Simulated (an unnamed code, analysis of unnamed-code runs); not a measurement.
## Migration in Li5NCl2 (R-3m): Cl_i by the interstitialcy path, charge −1

How high is the barrier when Cl changes place in Li5NCl2 (R-3m)? The case: Cl_i by the interstitialcy path, charge −1, in a cell of 72 host atoms with 1 Cl put in.

Program: the unnamed code. Level of theory: plane-wave PAW DFT, PBEsol; nudged elastic band between two relaxed defect structures at fixed charge in a uniform background. Results are calculated unless marked as measured.

### Step 1. Set-up

The cell holds 73 atoms: 45 Li, 9 N and 19 Cl. Cell: a = 10.815 Å, b = 10.815 Å, c = 9.688 Å, α = 79.3°, β = 79.3°, γ = 60.0°. It derives from Li5NCl2 (space group R-3m). Nearest the centre at fractional (0.534, 0.367, 0.693): Cl73 at 1.10 Å, Cl31 at 1.10 Å, Li34 at 2.06 Å, Li58 at 2.06 Å, Li33 at 2.10 Å, Cl15 at 2.78 Å, Cl39 at 2.78 Å, Li29 at 2.87 Å. The cell carries charge −1.

Structure file:

```xyz
73
Lattice="-5.4073 9.3657 0.0000 -10.8146 0.0000 0.0000 -1.8024 1.0406 9.4620" Properties=species:S:1:pos:R:3 pbc="T T T"
Li   -3.6049    2.0813    4.7310
Li   -1.8024    1.0406    7.5592
Li   -5.4073    3.1219    1.9028
Li   -1.8024    1.0406    0.2350
Li   -5.4073    3.1219    9.2270
N     0.0000    0.0000    0.0000
Cl   -5.4073    3.1219    6.1897
Cl   -1.8024    1.0406    3.2723
Li   -7.2097    2.0813    4.7310
Li   -5.4073    1.0406    7.5592
Li   -9.0122    3.1219    1.9028
Li   -5.4073    1.0406    0.2350
Li   -9.0122    3.1219    9.2270
N    -3.6049    0.0000    0.0000
Cl   -9.0122    3.1219    6.1897
Cl   -5.4073    1.0406    3.2723
Li  -10.8146    2.0813    4.7310
Li   -9.0122    1.0406    7.5592
Li  -12.6170    3.1219    1.9028
Li   -9.0122    1.0406    0.2350
Li  -12.6170    3.1219    9.2270
N    -7.2097    0.0000    0.0000
Cl  -12.6170    3.1219    6.1897
Cl   -9.0122    1.0406    3.2723
Li   -5.4073    5.2032    4.7310
Li   -3.6049    4.1625    7.5592
Li   -7.2097    6.2438    1.9028
Li   -3.6049    4.1625    0.2350
Li   -7.2097    6.2438    9.2270
N    -1.8024    3.1219    0.0000
Cl   -7.2097    6.2438    6.1897
Cl   -3.6049    4.1625    3.2723
Li   -9.0122    5.2032    4.7310
Li   -7.2097    4.1625    7.5592
Li  -10.8146    6.2438    1.9028
Li   -7.2097    4.1625    0.2350
Li  -10.8146    6.2438    9.2270
N    -5.4073    3.1219    0.0000
Cl  -10.8146    6.2438    6.1897
Cl   -7.2097    4.1625    3.2723
Li  -12.6170    5.2032    4.7310
Li  -10.8146    4.1625    7.5592
Li  -14.4195    6.2438    1.9028
Li  -10.8146    4.1625    0.2350
Li  -14.4195    6.2438    9.2270
N    -9.0122    3.1219    0.0000
Cl  -14.4195    6.2438    6.1897
Cl  -10.8146    4.1625    3.2723
Li   -7.2097    8.3251    4.7310
Li   -5.4073    7.2845    7.5592
Li   -9.0122    9.3657    1.9028
Li   -5.4073    7.2845    0.2350
Li   -9.0122    9.3657    9.2270
N    -3.6049    6.2438    0.0000
Cl   -9.0122    9.3657    6.1897
Cl   -5.4073    7.2845    3.2723
Li  -10.8146    8.3251    4.7310
Li   -9.0122    7.2845    7.5592
Li  -12.6170    9.3657    1.9028
Li   -9.0122    7.2845    0.2350
Li  -12.6170    9.3657    9.2270
N    -7.2097    6.2438    0.0000
Cl  -12.6170    9.3657    6.1897
Cl   -9.0122    7.2845    3.2723
Li  -14.4195    8.3251    4.7310
Li  -12.6170    7.2845    7.5592
Li  -16.2219    9.3657    1.9028
Li  -12.6170    7.2845    0.2350
Li  -16.2219    9.3657    9.2270
N   -10.8146    6.2438    0.0000
Cl  -16.2219    9.3657    6.1897
Cl  -12.6170    7.2845    3.2723
Cl   -9.0122    5.2032    6.9115
```

The cell's shortest repeat is 9.7 Å.

### Step 2. Relaxation of the start point, charge −1

The ends come first: from an unrelaxed start the top is counted from too high an energy, and the barrier comes out too low. Small random displacements break the symmetry of the ideal sites, so that the defect can distort if it gains by it. The charge of −1 is set by the electron count, and a uniform background keeps the cell neutral.

The input, qm1.start/input.yaml:

```yaml
crystal:
  lattice:
    - [-5.40730521, 9.36572736, -2.0e-08]
    - [-10.81461042, 0.0, 0.0]
    - [-1.80243507, 1.04063639, 9.46197694]
  atoms:
    - { symbol: Li, position: [0.16666667, 0.16666667, 0.5] }
    - { symbol: Li, position: [0.02234385, 0.02234385, 0.79890538] }
    - { symbol: Li, position: [0.31098949, 0.31098949, 0.20109462] }
    - { symbol: Li, position: [0.10835198, 0.10835198, 0.02483221] }
    - { symbol: Li, position: [0.22498136, 0.22498136, 0.97516779] }
    - { symbol: "N", position: [0.0, 0.0, 0.0] }
    - { symbol: Cl, position: [0.26064798, 0.26064798, 0.65416814] }
    - { symbol: Cl, position: [0.07268535, 0.07268535, 0.34583186] }
    - { symbol: Li, position: [0.16666667, 0.5, 0.5] }
    - { symbol: Li, position: [0.02234385, 0.35567718, 0.79890538] }
    - { symbol: Li, position: [0.31098949, 0.64432282, 0.20109462] }
    - { symbol: Li, position: [0.10835198, 0.44168531, 0.02483221] }
    - { symbol: Li, position: [0.22498136, 0.55831469, 0.97516779] }
    - { symbol: "N", position: [0.0, 0.33333333, 0.0] }
    - { symbol: Cl, position: [0.26064798, 0.59398132, 0.65416814] }
    - { symbol: Cl, position: [0.07268535, 0.40601868, 0.34583186] }
    - { symbol: Li, position: [0.16666667, 0.83333333, 0.5] }
    - { symbol: Li, position: [0.02234385, 0.68901051, 0.79890538] }
    - { symbol: Li, position: [0.31098949, 0.97765615, 0.20109462] }
    - { symbol: Li, position: [0.10835198, 0.77501864, 0.02483221] }
    - { symbol: Li, position: [0.22498136, 0.89164802, 0.97516779] }
    - { symbol: "N", position: [0.0, 0.66666667, 0.0] }
    - { symbol: Cl, position: [0.26064798, 0.92731465, 0.65416814] }
    - { symbol: Cl, position: [0.07268535, 0.73935202, 0.34583186] }
    - { symbol: Li, position: [0.5, 0.16666667, 0.5] }
    - { symbol: Li, position: [0.35567718, 0.02234385, 0.79890538] }
    - { symbol: Li, position: [0.64432282, 0.31098949, 0.20109462] }
    - { symbol: Li, position: [0.44168531, 0.10835198, 0.02483221] }
    - { symbol: Li, position: [0.55831469, 0.22498136, 0.97516779] }
    - { symbol: "N", position: [0.33333333, 0.0, 0.0] }
    - { symbol: Cl, position: [0.59398132, 0.26064798, 0.65416814] }
    - { symbol: Cl, position: [0.40601868, 0.07268535, 0.34583186] }
    - { symbol: Li, position: [0.5, 0.5, 0.5] }
    - { symbol: Li, position: [0.35567718, 0.35567718, 0.79890538] }
    - { symbol: Li, position: [0.64432282, 0.64432282, 0.20109462] }
    - { symbol: Li, position: [0.44168531, 0.44168531, 0.02483221] }
    - { symbol: Li, position: [0.55831469, 0.55831469, 0.97516779] }
    - { symbol: "N", position: [0.33333333, 0.33333333, 0.0] }
    - { symbol: Cl, position: [0.59398132, 0.59398132, 0.65416814] }
    - { symbol: Cl, position: [0.40601868, 0.40601868, 0.34583186] }
    - { symbol: Li, position: [0.5, 0.83333333, 0.5] }
    - { symbol: Li, position: [0.35567718, 0.68901051, 0.79890538] }
    - { symbol: Li, position: [0.64432282, 0.97765615, 0.20109462] }
    - { symbol: Li, position: [0.44168531, 0.77501864, 0.02483221] }
    - { symbol: Li, position: [0.55831469, 0.89164802, 0.97516779] }
    - { symbol: "N", position: [0.33333333, 0.66666667, 0.0] }
    - { symbol: Cl, position: [0.59398132, 0.92731465, 0.65416814] }
    - { symbol: Cl, position: [0.40601868, 0.73935202, 0.34583186] }
    - { symbol: Li, position: [0.83333333, 0.16666667, 0.5] }
    - { symbol: Li, position: [0.68901051, 0.02234385, 0.79890538] }
    - { symbol: Li, position: [0.97765615, 0.31098949, 0.20109462] }
    - { symbol: Li, position: [0.77501864, 0.10835198, 0.02483221] }
    - { symbol: Li, position: [0.89164802, 0.22498136, 0.97516779] }
    - { symbol: "N", position: [0.66666667, 0.0, 0.0] }
    - { symbol: Cl, position: [0.92731465, 0.26064798, 0.65416814] }
    - { symbol: Cl, position: [0.73935202, 0.07268535, 0.34583186] }
    - { symbol: Li, position: [0.83333333, 0.5, 0.5] }
    - { symbol: Li, position: [0.68901051, 0.35567718, 0.79890538] }
    - { symbol: Li, position: [0.97765615, 0.64432282, 0.20109462] }
    - { symbol: Li, position: [0.77501864, 0.44168531, 0.02483221] }
    - { symbol: Li, position: [0.89164802, 0.55831469, 0.97516779] }
    - { symbol: "N", position: [0.66666667, 0.33333333, 0.0] }
    - { symbol: Cl, position: [0.92731465, 0.59398132, 0.65416814] }
    - { symbol: Cl, position: [0.73935202, 0.40601868, 0.34583186] }
    - { symbol: Li, position: [0.83333333, 0.83333333, 0.5] }
    - { symbol: Li, position: [0.68901051, 0.68901051, 0.79890538] }
    - { symbol: Li, position: [0.97765615, 0.97765615, 0.20109462] }
    - { symbol: Li, position: [0.77501864, 0.77501864, 0.02483221] }
    - { symbol: Li, position: [0.89164802, 0.89164802, 0.97516779] }
    - { symbol: "N", position: [0.66666667, 0.66666667, 0.0] }
    - { symbol: Cl, position: [0.92731465, 0.92731465, 0.65416814] }
    - { symbol: Cl, position: [0.73935202, 0.73935202, 0.34583186] }
    - { symbol: Cl, position: [0.474394, 0.474394, 0.730451] }
total_charge: -1
basis:
  ecutwfc: 420
  xc_grid: 2
hamiltonian:
  xc: pbesol
kpoints:
  mp_grid: { grid: [1, 1, 1] }
scf:
  occupations: { method: fixed }
  max_iter: 100
output:
  forces: true
relax:
  f_tol: 0.015
  max_steps: 70
  random_displacement: { amplitude: 0.03, seed: 6023 }
```

On the command line:

```bash
> dft run input.yaml --threads 4 --pin off --max-ram 7536MiB --backend cpu --events-out ev --progress --plain --runs-dir out
```

Numbers of over 12 decimals in the logs are rounded to 6 here.

Log:

```text
[... repeated set-up lines and file paths are left out, and long positions are rounded to six places ...]
The last accepted step is kept in <dir> (removed where the run ends without a failure and the disk answers)
Engine: dft, aarch64-unknown-linux-gnu
Pseudopotentials: kind: paw
Pseudopotential: Li, paw, valence charge 3, recommended cutoff 420 eV (normal), Li.paw
Pseudopotential: N, paw, valence charge 5, recommended cutoff 420 eV (normal), N.paw
Pseudopotential: Cl, paw, valence charge 7, recommended cutoff 420 eV (normal), Cl.paw
Functional definition: PBEsol
  exchange = pbesol_x
  correlation = pbesol_c
Crystal: 73 atoms, lattice volume = 958.372 Å³
Basis set: ecut = 420 eV, 18707 PW (Γ), exchange–correlation on 150×150×144 points (8 copies of the dense FFT grid, shifted against one another)
Bands: 230, of which v1, the nominal top of the filled ones, is band 157 counted from 1 (156 counted from 0)
Symmetry: 1 space group operations
k-points: 1
Non-local potential: Li, projectors of the file, l = 0: 3, l = 1: 2, l = 2: 1
Non-local potential: N, projectors of the file, l = 0: 2, l = 1: 2, l = 2: 1
Non-local potential: Cl, projectors of the file, l = 0: 2, l = 1: 2, l = 2: 2
PAW form: soft (Blöchl's): semilocal exchange-correlation on the pseudo side does not see the compensation charge
PAW frozen core: N, regenerated for the run's functional, and the local potential with it (the file was generated under x = pbe(κ = 0.804, μ = 0.219515), c = pbe(β = 0.066725))
PAW frozen core: Cl, regenerated for the run's functional, and the local potential with it (the file was generated under x = pbe(κ = 0.804, μ = 0.219515), c = pbe(β = 0.066725))
PAW one-centre angular grid: Li, 110 points (default); XC on 64 Gauss nodes
PAW one-centre angular grid: N, 110 points (default); XC on 64 Gauss nodes
PAW one-centre angular grid: Cl, 110 points (default); XC on 64 Gauss nodes
Initial density: superposition of atomic densities (neutral atoms scaled as one to the charged cell's electrons: chi_scale 0, normalization atom), corrected by the library's trained network
Initial wavefunctions: pseudopotential atomic-orbital guess
Functional: x = pbesol(κ = 0.804, μ = 0.123457), c = pbesol(β = 0.046)
SCF iter   1: F=—  HF=-32766.563251 eV  |F-HF|=—  |Δ(HF+E_count)|=         —  Δρ=8.18e-3  dr2=7.96e-1  ethr=1.77e-3  ⟨swp⟩=6.0  Hψ=721  notcnv=0  defer=69
preconditioner: auto → Resta (q_TF=auto, 2.265 Å⁻¹)  ε∞=3.2  [insulator: Δε(μ)=2.063 eV  Ē_g=12.112 eV  n_scr=184 (ndim 8)  ℏωp=17.9 eV  f_vac=0.000  ε∞_Penn≈3.2]
SCF iter   2: F=—  HF=-32766.350793 eV  |F-HF|=—  |Δ(HF+E_count)|=   2.12e-1  Δρ=3.08e-3  dr2=1.20e-1  ethr=2.53e-4  ⟨swp⟩=2.0  Hψ=334  notcnv=0  defer=70
SCF iter   3: F=—  HF=-32766.322592 eV  |F-HF|=—  |Δ(HF+E_count)|=   2.82e-2  Δρ=1.64e-3  dr2=3.30e-2  ethr=3.82e-5  ⟨swp⟩=3.0  Hψ=258  notcnv=0  defer=43
automatic band count: iteration 3 solves 202 bands in place of 230: the levels show a gap, and the empty bands left out lie too high to hold charge; the band table lists the bands solved (type scf.n_extra_bands for more)
SCF iter   4: F=—  HF=-32766.315422 eV  |F-HF|=—  |Δ(HF+E_count)|=   7.17e-3  Δρ=4.68e-4  dr2=3.18e-3  ethr=1.05e-5  ⟨swp⟩=3.0  Hψ=258  notcnv=0  defer=43
SCF iter   5: F=—  HF=-32766.316302 eV  |F-HF|=—  |Δ(HF+E_count)|=   8.80e-4  Δρ=2.77e-4  dr2=9.23e-4  ethr=1.01e-6  ⟨swp⟩=2.0  Hψ=291  notcnv=0  defer=43
SCF iter   6: F=—  HF=-32766.316185 eV  |F-HF|=—  |Δ(HF+E_count)|=   1.18e-4  Δρ=1.13e-4  dr2=1.62e-4  ethr=2.94e-7  ⟨swp⟩=2.0  Hψ=253  notcnv=0  defer=43
SCF iter   7: F=—  HF=-32766.316175 eV  |F-HF|=—  |Δ(HF+E_count)|=   1.00e-5  Δρ=2.81e-5  dr2=8.80e-6  ethr=5.17e-8  ⟨swp⟩=2.0  Hψ=249  notcnv=0  defer=43
SCF iter   8: F=-32766.316177 eV  HF=-32766.316177 eV  |F-HF|=2.27e-7  |Δ(HF+E_count)|=   2.86e-6  Δρ=7.70e-6  dr2=7.25e-7  ethr=1.79e-9  ⟨swp⟩=4.0  Hψ=477  notcnv=0
SCF 1 converged in 8 iterations: F = -32766.316177 eV  dr2 = 7.25e-7
  greatest PAW one-centre occupation: 1.000 electrons in one spin orbital (limit 2), on the Li atom at site 27 (counted from 0), in its partial waves of l = 0
relax step   1: F+E_penalty+E_count = -32766.31617715 eV  Δ(F+E_penalty+E_count) = +0.000e0 eV  max|allowed force component| = 7.421e0 eV/Å  Δτ_max = 0.0000 Å  (8 SCF iters, dr2 threshold 5.63e-6 eV, accepted)
[... the SCF cycles and remarks between the steps are left out from here to the last step ...]
relax step   2: F+E_penalty+E_count = -32770.16644469 eV  Δ(F+E_penalty+E_count) = -3.850e0 eV  max|allowed force component| = 3.754e0 eV/Å  Δτ_max = 0.1950 Å  (6 SCF iters, dr2 threshold 1.00e-4 eV, accepted)
relax step   3: F+E_penalty+E_count = -32772.03196457 eV  Δ(F+E_penalty+E_count) = -1.866e0 eV  max|allowed force component| = 1.170e0 eV/Å  Δτ_max = 0.1973 Å  (5 SCF iters, dr2 threshold 1.00e-4 eV, accepted)
relax step   4: F+E_penalty+E_count = -32772.48676627 eV  Δ(F+E_penalty+E_count) = -4.548e-1 eV  max|allowed force component| = 5.214e-1 eV/Å  Δτ_max = 0.2000 Å  (6 SCF iters, dr2 threshold 1.00e-4 eV, accepted)
relax step   5: F+E_penalty+E_count = -32772.64100210 eV  Δ(F+E_penalty+E_count) = -1.542e-1 eV  max|allowed force component| = 3.579e-1 eV/Å  Δτ_max = 0.2000 Å  (6 SCF iters, dr2 threshold 2.64e-5 eV, accepted)
relax step   6: F+E_penalty+E_count = -32772.66292764 eV  Δ(F+E_penalty+E_count) = -2.193e-2 eV  max|allowed force component| = 1.559e-1 eV/Å  Δτ_max = 0.1090 Å  (5 SCF iters, dr2 threshold 2.54e-5 eV, accepted)
relax step   7: F+E_penalty+E_count = -32772.66928806 eV  Δ(F+E_penalty+E_count) = -6.360e-3 eV  max|allowed force component| = 2.006e-2 eV/Å  Δτ_max = 0.0656 Å  (5 SCF iters, dr2 threshold 4.61e-6 eV, accepted)
SCF iter   1: F=—  HF=-32772.669133 eV  |F-HF|=—  |Δ(HF+E_count)|=         —  Δρ=5.64e-4  dr2=2.65e-3  ethr=1.03e-5  ⟨swp⟩=4.0  Hψ=324  notcnv=0  defer=43
automatic band count: iteration 1 solves 202 bands in place of 230: the levels show a gap, and the empty bands left out lie too high to hold charge; the band table lists the bands solved (type scf.n_extra_bands for more)
SCF iter   2: F=—  HF=-32772.668973 eV  |F-HF|=—  |Δ(HF+E_count)|=   1.60e-4  Δρ=2.97e-4  dr2=6.74e-4  ethr=8.43e-7  ⟨swp⟩=2.0  Hψ=240  notcnv=0  defer=42
SCF iter   3: F=—  HF=-32772.668988 eV  |F-HF|=—  |Δ(HF+E_count)|=   1.45e-5  Δρ=1.45e-4  dr2=2.43e-4  ethr=2.15e-7  ⟨swp⟩=2.0  Hψ=317  notcnv=0  defer=40
SCF iter   4: F=—  HF=-32772.668933 eV  |F-HF|=—  |Δ(HF+E_count)|=   5.46e-5  Δρ=2.80e-5  dr2=9.40e-6  ethr=7.74e-8  ⟨swp⟩=2.0  Hψ=255  notcnv=0  defer=40
SCF iter   5: F=—  HF=-32772.669986 eV  |F-HF|=—  |Δ(HF+E_count)|=   1.05e-3  Δρ=1.21e-5  dr2=1.63e-6  ethr=2.99e-9  ⟨swp⟩=2.0  Hψ=317  notcnv=0  defer=40
SCF iter   6: F=—  HF=-32772.669986 eV  |F-HF|=—  |Δ(HF+E_count)|=   8.36e-8  Δρ=6.32e-6  dr2=4.12e-7  ethr=5.20e-10  ⟨swp⟩=2.0  Hψ=255  notcnv=0  defer=40
SCF iter   7: F=-32772.669986 eV  HF=-32772.669986 eV  |F-HF|=2.63e-9  |Δ(HF+E_count)|=   5.02e-8  Δρ=1.83e-6  dr2=3.52e-8  ethr=3.18e-11  ⟨swp⟩=1.0  Hψ=523  notcnv=0
SCF 8 converged in 7 iterations: F = -32772.669986 eV  dr2 = 3.52e-8
relax step   8: F+E_penalty+E_count = -32772.66998612 eV  Δ(F+E_penalty+E_count) = -6.981e-4 eV  max|allowed force component| = 4.294e-3 eV/Å  Δτ_max = 0.0223 Å  (7 SCF iters, accepted)
SCF converged after 7 iterations
Free energy (F): -32772.669986 eV
Harris-Foulkes:  -32772.669986 eV  (|F-HF|=2.63e-9)
Internal energy: -32772.669986 eV  (E = F + TS)
E sigma→0 (E₀):  -32772.669986 eV
Fermi energy:    4.762675 eV
--- Per-component energies (eV) ---
  E_band       = -4011.138806
  E_kinetic    = 5276.484256
  E_local      = -11667.836193  (includes V_loc(G=0)·N_el)
  E_nonlocal   = -524.772468
  E_hartree    = 3606.618613
  E_xc         = -3066.354273
  E_vxc        = -3662.804720  (∫ρ·V_xc dr)
  E_paw        = -14178.267733  (= ΣΔE_a)
  E_vpaw       = -645.445826  (= ΣTr[D̂ρ^β])
  E_aug_tail   = 0.002980  (compensation charges beyond the density's cutoff)
  E_ewald      = -12220.288267
  E_core_change = 1.743099  (= ΣΔE_core)
  E_smearing   = -0.000000  (= −TS)
  E_closure    = -0.000000  (closes the sum)
  E_deformation_potential = -13.087641  (in the stress; not in F)
  Σ components = -32772.669986   (vs F -32772.669986, Δ=0.00e0)
--- Forces (eV/Å), atoms counted from 1 ---
  atom   1  Li     0.00121774    -0.00051991    -0.00021700
  atom   2  Li     0.00081648    -0.00028903    -0.00134999
  [... 12 atoms left out ...]
  atom  15  Cl     0.00018291     0.00090928     0.00325988
  [... 13 atoms left out ...]
  atom  29  Li     0.00020332     0.00132275    -0.00004376
  [... 1 atom left out ...]
  atom  31  Cl    -0.00110831    -0.00002112     0.00275320
  [... 1 atom left out ...]
  atom  33  Li    -0.00229839     0.00089348    -0.00208427
  atom  34  Li    -0.00131257     0.00075504     0.00068037
  [... 4 atoms left out ...]
  atom  39  Cl     0.00091000     0.00056486    -0.00429315
  [... 2 atoms left out ...]
  atom  42  Li    -0.00080104    -0.00040010    -0.00126406
  [... 7 atoms left out ...]
  atom  50  Li     0.00026204    -0.00221010    -0.00119729
  [... 7 atoms left out ...]
  atom  58  Li    -0.00010482    -0.00052042    -0.00144570
  [... 14 atoms left out ...]
  atom  73  Cl     0.00355762    -0.00125517    -0.00151052
  max |Σ_I F_I| component: 5.26e-5 eV/Å
--- Relaxed structure (8 steps of the walk, 8 accepted, 0 SCFs on fresh bases) ---
  F+E_penalty+E_count = -32772.66998612 eV   max|allowed force component| = 4.294e-3 eV/Å
  atoms:
    - { symbol: Li, position: [0.166753, 0.166734, 0.504806] }
    - { symbol: Li, position: [0.023952, 0.023978, 0.797791] }
    [... 12 atoms left out ...]
    - { symbol: Cl, position: [0.223834, 0.621898, 0.614576] }
    [... 13 atoms left out ...]
    - { symbol: Li, position: [0.556925, 0.227657, 0.978811] }
    [... 1 atom left out ...]
    - { symbol: Cl, position: [0.622064, 0.223497, 0.614111] }
    [... 1 atom left out ...]
    - { symbol: Li, position: [0.497263, 0.496628, 0.533864] }
    - { symbol: Li, position: [0.345957, 0.346107, 0.814382] }
    [... 4 atoms left out ...]
    - { symbol: Cl, position: [0.618553, 0.618783, 0.618404] }
    [... 2 atoms left out ...]
    - { symbol: Li, position: [0.347577, 0.699735, 0.813312] }
    [... 7 atoms left out ...]
    - { symbol: Li, position: [0.688220, 0.025411, 0.792079] }
    [... 7 atoms left out ...]
    - { symbol: Li, position: [0.700380, 0.347241, 0.813609] }
    [... 14 atoms left out ...]
    - { symbol: Cl, position: [0.467599, 0.466743, 0.782716] }
```

It took 24 s on 4 threads of Arm Neoverse V2, shared host; peak memory 0.96 GiB; 90 s of CPU time.

The steps of the relaxation:

| step | energy less that of the first step (eV) | largest force component (eV/Å) |
| --- | --- | --- |
| 1 | 0.0000 | 7.4207 |
| 2 | -3.8503 | 3.7536 |
| 3 | -5.7158 | 1.1700 |
| 4 | -6.1706 | 0.5214 |
| 5 | -6.3248 | 0.3579 |
| 6 | -6.3468 | 0.1559 |
| 7 | -6.3531 | 0.0201 |
| 8 | -6.3538 | 0.0043 |

The atoms that moved most (Å, from the sites as typed, ahead of the random displacement, the mean shift of all atoms taken out):

| atom | dx | dy | dz | length |
| --- | --- | --- | --- | --- |
| Cl31 | 0.324 | 0.219 | -0.378 | 0.544 |
| Cl15 | -0.029 | -0.388 | -0.373 | 0.539 |
| Cl39 | -0.334 | 0.191 | -0.337 | 0.512 |
| Cl73 | 0.027 | -0.011 | 0.496 | 0.497 |
| Li33 | -0.008 | 0.008 | 0.322 | 0.322 |
| Li34 | 0.130 | -0.077 | 0.148 | 0.211 |
| Cl72 | -0.049 | 0.028 | -0.190 | 0.198 |
| Cl56 | 0.099 | 0.040 | -0.157 | 0.190 |

Neighbours of Cl73 at the end:

| atom | distance (Å) |
| --- | --- |
| Li34 | 2.223 |
| Li58 | 2.232 |
| Li42 | 2.233 |
| Li33 | 2.355 |
| Li36 | 2.450 |
| Li29 | 2.754 |
| Li13 | 2.761 |
| Li37 | 2.798 |

This step gave:

* free energy: -32772.6700 eV
* largest move from the ideal geometry of this structure, a common shift of the far atoms taken out: 0.5323 Å

The relaxation gained 6.354 eV and ended with a largest force component of 0.0043 eV/Å.

[end of part 1 of 3]

[Logs are printed without paths, hosts, clocks, repeated set-up lines and the standing remarks that a program may print on its own settings, such as how far it seeks lower states.]

[Hosts, paths, dates, database ids (printed as entryN), source tags and the programs' standing remarks are cut or masked in the printed files.]
